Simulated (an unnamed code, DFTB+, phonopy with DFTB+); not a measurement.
**NaB (Fm-3m): a ladder of cost for phonons**

What does a cheap method lose on the vibrations of NaB (Fm-3m)?

Program: the unnamed code. Level of theory: DFT LDA, scalar-relativistic, plane waves, PAW (first level). Results are calculated unless marked as measured.

### 1. Set-up

The structure is cubic, space group Fm-3m (No. 225). Conventional cell: a = 5.368 Å, b = 5.368 Å, c = 5.368 Å, α = 90.00°, β = 90.00°, γ = 90.00°. Na has 6 B at 2.68 Å nearest. Nearest to B lie 6 Na at 2.68 Å. Farther neighbours are not listed.

### 2. A probe with smearing

A cheap run with smearing and empty bands tells whether the crystal has a gap, which sets the smearing width and the k meshes later on.

input.yaml

```yaml
crystal:
  lattice:
    - [-2.683869, 0.0, 2.683869]
    - [0.0, 2.683869, 2.683869]
    - [-2.683869, 2.683869, 0.0]
  atoms:
    - { symbol: Na, position: [0.0, 0.0, 0.0] }
    - { symbol: B, position: [0.5, 0.5, 0.5] }
kpoints:
  mp_grid: { grid: [6, 6, 6] }
hamiltonian:
  xc: lda
scf:
  occupations: { method: gaussian, width: 0.1 }
output:
  forces: true
  stress: true
  eigenvalues: true
```

Started as:

```
dft run input.yaml --threads 2 --pin off --max-ram 5120MiB --backend cpu --events-out ev --progress --plain --runs-dir out
```

Numbers of over 12 decimals in the logs are rounded to 6 here.

Log:

```text
Engine: dft, x86_64-unknown-linux-gnu
Pseudopotentials: kind: paw
Pseudopotential: Na, paw, valence charge 9, recommended cutoff 420 eV (normal), Na.paw
Pseudopotential: B, paw, valence charge 3, recommended cutoff 420 eV (normal), B.paw
Functional definition: SPW92
  exchange = slater_x
  correlation = pw_c
Crystal: 2 atoms, lattice volume = 38.665 Å³
Basis set: ecut = 420 eV, 749 PW (Γ)
Bands: 10, of which v1, the nominal top of the filled ones, is band 6 counted from 1 (5 counted from 0)
Symmetry: 48 space group operations
Space group: Fm-3m (ITA 225), of the structure as read, at distance tolerance 3.4e-5 Å
k-points: 16 of 216
Non-local potential: Na, projectors of the file, l = 0: 3, l = 1: 2, l = 2: 1
Non-local potential: B, projectors of the file, l = 0: 2, l = 1: 2, l = 2: 1
PAW form: soft (Blöchl's): semilocal exchange-correlation on the pseudo side does not see the compensation charge
[...]
E_smearing   = -0.010147  (= −TS)
  E_closure    = 0.000000  (closes the sum)
  Σ components = -1612.428219   (vs F -1612.428219, Δ=0.00e0)
--- Forces (eV/Å), atoms counted from 1 ---
  atom   1  Na     0.00000000     0.00000000     0.00000000
  atom   2  B     -0.00000000    -0.00000000     0.00000000
  max |Σ_I F_I| component: 1.27e-30 eV/Å
--- Stress (GPa, compression-positive) ---
       -2.279103      -0.000000      -0.000000
       -0.000000      -2.279103       0.000000
       -0.000000      -0.000000      -2.279103
  P = ⅓ Tr σ = -2.2791 GPa (-22.791 kbar)
--- Band table (eV; the first three rows and the last of 16) ---
  k-point 0: bands = ["-48.0911", "-20.6018", "-20.6018", "-20.6018", "-4.5755", "4.8682", "4.8682", "4.8682", "9.9186", "12.6454"]
  k-point 1: bands = ["-48.0906", "-20.6125", "-20.6029", "-20.6029", "-4.2416", "3.7478", "4.6961", "4.6961", "10.3335", "11.7326"]
  k-point 2: bands = ["-48.0897", "-20.6336", "-20.6051", "-20.6051", "-3.3501", "1.7116", "4.3922", "4.3922", "9.7847", "12.7974"]
  k-point 15: bands = ["-48.0886", "-20.6335", "-20.6221", "-20.6168", "-2.0336", "1.4591", "2.5747", "3.0670", "10.1640", "10.3162"]
[key lines of the parts left out:]
SCF converged after 6 iterations
Free energy (F): -1612.428219 eV
Fermi energy:    2.494241 eV
```

Run time: 0.41 s. Hardware: 2 threads of Intel Xeon Platinum 8259CL at 2.50GHz (Skylake/Cascade Lake), shared host; peak memory 0.32 GiB; 0.66 s of CPU time.

Worked out from the results:

* pressure: -2.279 GPa
* volume per atom: 19.33 Å³
* gap on the k-mesh: 0 eV

No gap opens on this mesh, so smearing is kept; the start stands at -2.3 GPa.

### 3. Relaxation

Harmonic phonons need atoms free of forces, and the cell at zero pressure is wanted, so the reference level first brings cell and atoms to rest.

Edit input.yaml of step 2 so:

```diff
@@ -9,3 +9,3 @@
 kpoints:
-  mp_grid: { grid: [6, 6, 6] }
+  mp_grid: { grid: [12, 12, 12] }
 hamiltonian:
@@ -18 +18,6 @@
   eigenvalues: true
+relax:
+  adjacent_minimum: "off"
+  f_tol: 0.005
+  max_steps: 80
+  cell: { stress_tol: 0.05 }
```

Log:

```text
[...]
Crystal: 2 atoms, lattice volume = 38.665 Å³
Basis set: ecut = 420 eV, 749 PW (Γ)
Bands: 10, of which v1, the nominal top of the filled ones, is band 6 counted from 1 (5 counted from 0)
Symmetry: 48 space group operations
[...]
k-points: 72 of 1728
[...]
SCF iter   1: F=—  HF=-1612.447729 eV  |F-HF|=—  |Δ(HF+E_count)|=         —  Δρ=7.08e-3  dr2=1.01e-2  ethr=1.77e-3  ⟨swp⟩=4.8  Hψ=3964  notcnv=0
[...]
SCF iter   6: F=-1612.440570 eV  HF=-1612.440570 eV  |F-HF|=2.71e-10  |Δ(HF+E_count)|=   2.99e-9  Δρ=8.20e-7  dr2=3.62e-10  ethr=9.26e-11  ⟨swp⟩=2.4  Hψ=2356  notcnv=0
SCF 1 converged in 6 iterations: F = -1612.440570 eV  dr2 = 3.62e-10
[...]
relax step   1: F+E_penalty+E_count = -1612.44057038 eV  Δ(F+E_penalty+E_count) = +0.000e0 eV  max|allowed force component| = 7.231e-31 eV/Å  Δτ_max = 0.0000 Å  P = -2.481 GPa  Ω = 38.665 Å³  (6 SCF iters, dr2 threshold 1.00e-7 eV, accepted)
[...]
relax step   2: F+E_penalty+E_count = -1612.46865207 eV  Δ(F+E_penalty+E_count) = -2.808e-2 eV  max|allowed force component| = 2.178e-30 eV/Å  Δτ_max = 0.0000 Å  P = -0.399 GPa  Ω = 35.754 Å³  energy of the carried Pulay correction = +6.273e-4 eV  (4 SCF iters, dr2 threshold 2.00e-7 eV, accepted)
[...]
relax step   4: F+E_penalty+E_count = -1612.46931278 eV  Δ(F+E_penalty+E_count) = +1.968e-6 eV  max|allowed force component| = 1.183e-30 eV/Å  Δτ_max = 0.0000 Å  P = +0.002 GPa  Ω = 35.307 Å³  energy of the carried Pulay correction = +7.280e-4 eV  (3 SCF iters, dr2 threshold 9.07e-9 eV, accepted)
[...]
relax step   5: F+E_penalty+E_count = -1612.46879796 eV  Δ(F+E_penalty+E_count) = +5.148e-4 eV  max|allowed force component| = 3.270e-30 eV/Å  Δτ_max = 0.0000 Å  P = -0.014 GPa  Ω = 35.307 Å³  stress off target by 1.43e-2 GPa  SCF on the basis re-selected at this cell (its energy is not comparable with the rows above)  (4 SCF iters)
basis re-selected at this cell: Δ(F+E_penalty+E_count) = +5.148e-4 eV, ΔP = -0.017 GPa vs the last step (what re-selecting the basis moved, of the pressure what is left beyond the Pulay correction that the steps carried, after the strain that the cell walked since its last selection, with what the two solves' SCF thresholds leave and, on support functions, any second-order correction that the steps lacked; it is no measure of the basis error at this ecutwfc). The dense FFT grid was sized anew with the basis: this SCF ran on 25×25×25 points, the steps before it on 27×27×27, so part of this shift can come from that change (see relax.cell in the input reference). [rest of the remark cut]
SCF converged after 4 iterations
Free energy (F): -1612.468798 eV
[...]
Internal energy: -1612.462164 eV  (E = F + TS)
E sigma→0 (E₀):  -1612.465481 eV
Entropy (-TS):   -0.006634 eV (-3.317 meV/atom)
Fermi energy:    3.077827 eV
[...]
--- Stress (GPa, compression-positive) ---
       -0.014294      -0.000000      -0.000000
       -0.000000      -0.014294       0.000000
       -0.000000       0.000000      -0.014294
  P = ⅓ Tr σ = -0.0143 GPa (-0.143 kbar)
--- Band table (eV; the first three rows and the last of 72) ---
[...]
--- Relaxed structure (4 steps of the walk, 4 accepted, 1 SCFs on fresh bases) ---
  F+E_penalty+E_count = -1612.46879796 eV   max|allowed force component| = 3.270e-30 eV/Å   (the final SCF, on the basis selected at the relaxed cell)
  cell:  # Å, volume = 35.3069 Å³
    - [-2.603813, 0, 2.603813]
    - [0, 2.603813, 2.603813]
    - [-2.603813, 2.603813, 0]
  atoms:
    - { symbol: Na, position: [0, 0, 0] }
    - { symbol: B, position: [0.500000, 0.500000, 0.500000] }
```

Wall time 4.1 s (2 threads); peak memory 0.38 GiB.

Step by step:

```csv
step,energy less that of the first step (eV),largest force component (eV/Å),pressure (GPa),volume (Å³)
1,0.0000,0.0000,-2.48,38.66
2,-0.0281,0.0000,-0.40,35.75
3,-0.0287,0.0000,0.06,35.24
4,-0.0287,0.0000,0.00,35.31
5*,-0.0282,0.0000,-0.01,35.31
```

Relaxation steps marked * repeat the geometry before them on a plane-wave basis chosen anew for their cell, so energy and pressure can jump there.

The run keeps the 48 symmetry operations that it works with, so distortions that break them were not tested.

```csv
"conventional cell, symmetrised",before,after,change
a (Å),5.368,5.208,-3.0 %
b (Å),5.368,5.208,-3.0 %
c (Å),5.368,5.208,-3.0 %
volume (Å³/atom),19.33,17.65,-8.7 %
```

The relaxed structure:

```xyz
2
Lattice="-2.6038 0.0000 2.6038 0.0000 2.6038 2.6038 -2.6038 2.6038 0.0000" Properties=species:S:1:pos:R:3 pbc="T T T"
Na    0.0000    0.0000    0.0000
B    -2.6038    2.6038    2.6038
```

Worked out from the results:

- pressure: -0.01429 GPa
- volume per atom: 17.65 Å³

### 4. Relaxing the cell and atoms

The search is taken up again from its last cell.

input.yaml, the sections that differ from step 3:

```yaml
crystal:
  lattice:
    - [-2.6038125861, 0.0, 2.6038125861]
    - [0.0, 2.6038125861, 2.6038125861]
    - [-2.6038125861, 2.6038125861, 0.0]
  atoms:
    - { symbol: Na, position: [0.0, 0.0, 0.0] }
    - { symbol: B, position: [0.5, 0.5, 0.5] }
output:
  forces: true
  stress: true
  eigenvalues: true
  write_density: true
  write_potential: true
  elf: true
  volumetric_format: npy
# kpoints, hamiltonian, scf, relax: as in step 3
```

Log:

```text
[...]
Crystal: 2 atoms, lattice volume = 35.307 Å³
Basis set: ecut = 420 eV, 701 PW (Γ)
Bands: 10, of which v1, the nominal top of the filled ones, is band 6 counted from 1 (5 counted from 0)
Symmetry: 48 space group operations
[...]
k-points: 72 of 1728
[...]
SCF iter   1: F=—  HF=-1612.476521 eV  |F-HF|=—  |Δ(HF+E_count)|=         —  Δρ=7.51e-3  dr2=1.09e-2  ethr=1.77e-3  ⟨swp⟩=4.9  Hψ=3981  notcnv=0
[...]
SCF iter   6: F=-1612.468798 eV  HF=-1612.468798 eV  |F-HF|=3.01e-10  |Δ(HF+E_count)|=   3.06e-9  Δρ=1.09e-6  dr2=3.01e-10  ethr=1.10e-10  ⟨swp⟩=5.6  Hψ=3459  notcnv=0
SCF 1 converged in 6 iterations: F = -1612.468798 eV  dr2 = 3.01e-10
[...]
relax step   1: F+E_penalty+E_count = -1612.46879796 eV  Δ(F+E_penalty+E_count) = +0.000e0 eV  max|allowed force component| = 3.270e-30 eV/Å  Δτ_max = 0.0000 Å  P = -0.014 GPa  Ω = 35.307 Å³  (6 SCF iters, dr2 threshold 1.00e-7 eV, accepted)
[...]
eigensolver tolerance schedule: the retry pair's looser diagonalisation over-reported the residual by 41276.39 of it (diagonalisation noise at an unbounded share of the residual, at the tolerance the schedule requests for it); recorded, not acted on — ethr = c·dr2/N_el stays at c = 1.0e-1
[...]
SCF 2 converged in 3 iterations: F = -1612.468798 eV  dr2 = 1.47e-11
relax step   2: F+E_penalty+E_count = -1612.46879796 eV  Δ(F+E_penalty+E_count) = -1.141e-10 eV  max|allowed force component| = 1.039e-29 eV/Å  Δτ_max = 0.0000 Å  P = -0.014 GPa  Ω = 35.307 Å³  stress off target by 1.43e-2 GPa  SCF on the basis re-selected at this cell (its energy is not comparable with the rows above)  (3 SCF iters)
basis re-selected at this cell: Δ(F+E_penalty+E_count) = -1.141e-10 eV, ΔP = -0.000 GPa vs the last step (what re-selecting the basis moved, of the pressure what is left beyond the Pulay correction that the steps carried, after the strain that the cell walked since its last selection, with what the two solves' SCF thresholds leave and, on support functions, any second-order correction that the steps lacked; it is no  [...]
SCF converged after 3 iterations
Free energy (F): -1612.468798 eV
[...]
Internal energy: -1612.462164 eV  (E = F + TS)
E sigma→0 (E₀):  -1612.465481 eV
Entropy (-TS):   -0.006634 eV (-3.317 meV/atom)
Fermi energy:    3.077829 eV
[...]
--- Stress (GPa, compression-positive) ---
       -0.014284       0.000000      -0.000000
       -0.000000      -0.014284       0.000000
        0.000000       0.000000      -0.014284
  P = ⅓ Tr σ = -0.0143 GPa (-0.143 kbar)
--- Band table (eV; the first three rows and the last of 72) ---
[...]
--- Relaxed structure (1 steps of the walk, 1 accepted, 1 SCFs on fresh bases) ---
[...]
cell:  # Å, volume = 35.3069 Å³
    - [-2.6038125861, 0.0, 2.6038125861]
    - [0.0, 2.6038125861, 2.6038125861]
    - [-2.6038125861, 2.6038125861, 0.0]
  atoms:
    - { symbol: Na, position: [0.0, 0.0, 0.0] }
    - { symbol: B, position: [0.500000, 0.500000, 0.500000] }
```

Run time: 1.9 s. Hardware: 2 threads; peak memory 0.36 GiB; 3.5 s of CPU time.

Little changed from the start: no atom moved by 0.005 Å and no cell edge by 0.1 %.

Numbers from this step:

```yaml
pressure: -0.01428 GPa
```

### 5. Tight relaxation

Linear response wants forces and stress near zero, so the relaxation is tightened. Mesh or smearing change with it, which can move the cell a little.

input.yaml, the sections that differ from step 4:

```yaml
scf:
  occupations: { method: methfessel_paxton, width: 0.15 }
output:
  forces: true
  stress: true
  eigenvalues: true
relax:
  adjacent_minimum: "off"
  f_tol: 0.001
  max_steps: 60
  cell: { stress_tol: 0.01 }
# crystal, kpoints, hamiltonian: as in step 4
```

Log:

```text
[...]
Crystal: 2 atoms, lattice volume = 35.307 Å³
Basis set: ecut = 420 eV, 701 PW (Γ)
Bands: 10, of which v1, the nominal top of the filled ones, is band 6 counted from 1 (5 counted from 0)
Symmetry: 48 space group operations
[...]
k-points: 72 of 1728
[...]
SCF iter   1: F=—  HF=-1612.474029 eV  |F-HF|=—  |Δ(HF+E_count)|=         —  Δρ=7.51e-3  dr2=1.09e-2  ethr=1.77e-3  ⟨swp⟩=4.9  Hψ=3955  notcnv=0
[...]
SCF iter   5: F=-1612.466307 eV  HF=-1612.466307 eV  |F-HF|=6.99e-9  |Δ(HF+E_count)|=   4.79e-7  S|Δr|=    0.00e0  Δρ=5.32e-6  dr2=1.34e-8  ethr=8.33e-10  ⟨swp⟩=5.8  Hψ=3281  notcnv=0
SCF 1 converged in 5 iterations: F = -1612.466307 eV  dr2 = 1.34e-8
[...]
relax step   1: F+E_penalty+E_count = -1612.46630670 eV  Δ(F+E_penalty+E_count) = +0.000e0 eV  max|allowed force component| = 5.308e-30 eV/Å  Δτ_max = 0.0000 Å  P = -0.016 GPa  Ω = 35.307 Å³  (5 SCF iters, dr2 threshold 1.00e-7 eV, accepted)
[...]
relax step   2: F+E_penalty+E_count = -1612.46631073 eV  Δ(F+E_penalty+E_count) = -4.021e-6 eV  max|allowed force component| = 8.875e-31 eV/Å  Δτ_max = 0.0000 Å  P = -0.003 GPa  Ω = 35.293 Å³  energy of the carried Pulay correction = +3.170e-6 eV  (3 SCF iters, dr2 threshold 6.79e-10 eV, accepted)
[...]
relax step   3: F+E_penalty+E_count = -1612.46630534 eV  Δ(F+E_penalty+E_count) = +5.389e-6 eV  max|allowed force component| = 5.074e-31 eV/Å  Δτ_max = 0.0000 Å  P = -0.003 GPa  Ω = 35.293 Å³  stress off target by 3.41e-3 GPa  SCF on the basis re-selected at this cell (its energy is not comparable with the rows above)  (7 SCF iters)
[...]
SCF converged after 7 iterations
Stability not checked: this state was not tested for a lower state beside it, because cold or Methfessel-Paxton smearing, or corrected tetrahedra, fill the levels in a way that the test cannot read (fill_not_monotonic; see scf.lower_state_search)
Free energy (F): -1612.466305 eV
[...]
Internal energy: -1612.463920 eV  (E = F + TS)
E sigma→0 (E₀):  -1612.465709 eV
Entropy (-TS):   -0.002385 eV (-1.192 meV/atom)
Fermi energy:    3.082173 eV
[...]
--- Stress (GPa, compression-positive) ---
       -0.003412      -0.000000       0.000000
       -0.000000      -0.003412       0.000000
        0.000000       0.000000      -0.003412
  P = ⅓ Tr σ = -0.0034 GPa (-0.034 kbar)
--- Band table (eV; the first three rows and the last of 72) ---
[...]
--- Relaxed structure (2 steps of the walk, 2 accepted, 1 SCFs on fresh bases) ---
[...]
cell:  # Å, volume = 35.2930 Å³
    - [-2.603472, 0, 2.603472]
    - [0, 2.603472, 2.603472]
    - [-2.603472, 2.603472, 0]
  atoms:
    - { symbol: Na, position: [0, 0, 0] }
    - { symbol: B, position: [0.5, 0.5, 0.5] }
```

Elapsed: 2.6 s, on 2 threads; peak memory 0.38 GiB.

Little changed from the start: no atom moved by 0.005 Å and no cell edge by 0.1 %.

Worked out from the results:

- pressure: -0.003412 GPa

The pressure is down to 0.003 GPa, small enough for phonons.

[end of part 1 of 3]

[Host names and launcher messages were left out of these logs when they were recorded.]

[Logs are printed without paths, hosts, clocks, repeated set-up lines and the standing remarks that a program may print on its own settings, such as how far it seeks lower states.]

[Hosts, paths, dates, database ids (printed as entryN), source tags and the programs' standing remarks are cut or masked in the printed files.]
